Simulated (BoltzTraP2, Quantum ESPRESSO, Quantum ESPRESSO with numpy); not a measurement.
## HfS2: Seebeck coefficient, 600 K against p-type doping, fitted and tested on a withheld row

System: HfS2, 1 Hf and 2 S in the cell, space group P-3m1. Cell as run: a = 3.640, b = 3.640, c = 6.056 Å, angles 90.0, 90.0, 120.0°, 3 atoms. From the study “Band extrema and thermoelectric coefficients of HfS2”.

Method: DFT PBE, scalar-relativistic, plane waves, PseudoDojo norm-conserving pseudopotentials (Quantum ESPRESSO 7.5). Settings shared by all rows: cutoff 58 Ry. Semilocal functionals usually give gaps that are too small, and light masses that are too light along with them. Spin–orbit coupling is left out, which can shift and split bands of the heavier elements.

Boltzmann transport in rigid bands with a constant relaxation time, without phonon drag. Mean of the diagonal.

The table, with one value held back:

| p-type doping (cm⁻³) | Seebeck coefficient, 600 K (μV/K) |
| --- | --- |
| 1.000e17 | 914.6 |
| 1.000e18 | 720.0 |
| 3.000e18 | 625.4 |
| 1.000e19 | 521.7 |
| 3.000e19 | ? |
| 1.000e20 | 324.1 |
| 3.000e20 | 231.1 |
| 1.000e21 | 132.4 |

Q: What Seebeck coefficient, 600 K should the row at p-type doping = 3.000e19 cm⁻³ hold? Fit a suitable law to the other rows.

**Law.** For a non-degenerate semiconductor the Seebeck coefficient moves by (k/e) ln 10 = 198 μV/K for each decade of carriers, a straight line in log10 n. Only rows with |S| over 200 μV/K (a picked bound, near the onset of degeneracy) and past any maximum of |S| are used. In symbols, S = c0 + c1 log10 n, with Seebeck coefficient, 600 K in μV/K.

**Fit.** Least squares on 6 rows: the means are 18.8257 for log10 n and 556.15 for the value; the sums about the means are Sxx = 8.27271 and Sxy = -1629.12. So c1 = Sxy/Sxx = -196.927 and c0 = 556.15 − c1 × 18.8257 = 4263.43.

| p-type doping (cm⁻³) | log10 n | computed | fit | computed − fit |
| --- | --- | --- | --- | --- |
| 1.000e17 | 17 | 914.6 | 915.67 | -1.07 |
| 1.000e18 | 18 | 720.0 | 718.74 | 1.26 |
| 3.000e18 | 18.477 | 625.4 | 624.81 | 0.59 |
| 1.000e19 | 19 | 521.7 | 521.82 | -0.12 |
| 1.000e20 | 20 | 324.1 | 324.89 | -0.79 |
| 3.000e20 | 20.477 | 231.1 | 230.96 | 0.14 |

The slope is -197 μV/K a decade, 99 % of the non-degenerate 198.

**Prediction.** At p-type doping = 3.000e19 cm⁻³, log10 n = 19.477, so the law predicts 427.88 μV/K. The computed value is 427.3 μV/K, 0.58 below the prediction (0.1 % of it). The row lies between fitted rows, so this is an interpolation. The miss is smaller than the rms residual of the fit, 0.79.

Measured cost of this study's runs, whether or not they are used above (Quantum ESPRESSO's pw.x, PBE, HfS2, 3 atoms, cutoff 58 Ry), all on 8 MPI ranks of Arm Neoverse N1, shared host:

| run | k-mesh | dense mesh | runs | wall time |
| --- | --- | --- | --- | --- |
| SCF | 6×6×4 | – | 1 | 6.7 s |
| SCF | 9×9×6 | – | 1 | 23 s |
| states at fixed density | 18×18×10 | 18×18×10 | 1 | 79 s |
| bands at fixed density | – | – | 3 | 5.9 to 37 s each |

Each time is that of one step. Some steps read the files of earlier runs, which need not all be listed here.

[Hosts, paths, dates, database ids (printed as entryN), source tags and the programs' standing remarks are cut or masked in the printed files.]
